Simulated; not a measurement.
In doubt: one-shot GW on d or f shells is unsure (in some of the runs), so the values of those runs are not to be relied on.

Consider CdCu2GeSe4 (I-42m).

It takes space group I-42m (No. 121, tetragonal). The conventional cell has a = 5.748 Å, b = 5.748 Å, c = 11.053 Å, α = 90.00°, β = 90.00°, γ = 90.00°. Nearest to Cd lie 4 Se at 2.65 Å. Cu has 4 Se at 2.41 Å nearest. Nearest to Ge lie 4 Se at 2.38 Å. Se has 1 Ge at 2.38 Å and 2 Cu at 2.41 Å and 1 Cd at 2.65 Å nearest. Farther neighbours and most contacts between anions are not listed.

```xyz
8
Lattice="-2.8741 2.8741 5.5267 2.8741 -2.8741 5.5267 2.8741 2.8741 -5.5267" Properties=species:S:1:pos:R:3 pbc="T T T"
Cd    0.0000    0.0000    0.0000
Cu    2.8741    0.0000    2.7633
Cu    0.0000    2.8741    2.7633
Ge    0.0000    0.0000    5.5267
Se    1.5549    1.5549    1.4778
Se   -1.3192    1.3192    4.0488
Se    1.3192    1.3192    7.0045
Se    1.3192   -1.3192    4.0488
```

The cell and positions come from the Crystallography Open Database and are kept as given unless a step says otherwise.

Gaps computed with an electronic-structure code without a self-energy: r2SCAN 0.25 eV, r2SCAN+SOC 0.20 eV and HSE06 0.97 eV.

Q: Estimate the G0W0@r2SCAN gap with 4×4×4 mesh, 919 empty bands, screening to 170 eV, PAW set soft_1 files.

About 0.33 eV: on its mesh the run moves the gap from 0.24 eV by +0.09 eV. Among the scalar-relativistic levels given, r2SCAN is nearest (−0.08 eV). Spin-orbit coupling is not in that value; its −0.04 eV at the r2SCAN level would bring it to about 0.29 eV. Bands and cutoff are finite, so the gap is not at the basis limit. The miss can reach some tenths of an eV and take either sign; the mesh is an error of its own. The 4×4×4 mesh is coarse for this cell (its supercell is 27 Å along the shortest edge). The RPA ε∞ on it, from the r2SCAN start, is 85.07 and 93.91; such meshes misread the long-range screening, most where the gap is narrow. The RPA ε∞ on this mesh reaches over 25; with a narrow direct gap a coarse mesh can overstate it, and the correction is then too small. A d shell, filled or nearly so, lies near the gap. One-shot GW converges very slowly in bands there, not always from below, and on a semilocal start the gap tends to come out low; starts rich in exact exchange can overshoot instead. The many-body steps are scalar-relativistic: spin-orbit coupling is not in them.

Wall times in the study that this comes from, which may hold more runs than are used here (CdCu2GeSe4, 8 atoms), all on 1 × NVIDIA GB200 (shared by up to 2 runs) with 24 threads of Arm Neoverse V2, shared host:

| run | level | k-mesh | cutoff | empty bands | screening cutoff | frequencies | wall time |
| --- | --- | --- | --- | --- | --- | --- | --- |
| SCF and bands | r2SCAN | 6×6×6 | 500 eV | – | – | – | 3.4 s |
| G0W0 | r2SCAN | 4×4×4 | 500 eV | 919 | 170 eV | contour deformation | 96 s |
| SCF and bands | HSE06 | 4×4×4 | 420 eV | – | – | – | 12 s |
| SCF and bands | r2SCAN, spin-orbit | 6×6×6 | 500 eV | – | – | – | 5.1 s |

[Paths, hosts, dates, memory and timing lines, banners, echoed tables and standing remarks are left out of the program output.]

[Logs are printed without paths, hosts, clocks, repeated set-up lines and the standing remarks that a program may print on its own settings, such as how far it seeks lower states.]

[Runs of the session that timed out or met a known fault of the program may be left out.]

[Cells called generated may have been cut or substituted from an entry of the Crystallography Open Database or the Materials Project.]

[Hosts, paths, dates, database ids (printed as entryN), source tags and the programs' standing remarks are cut or masked in the printed files.]
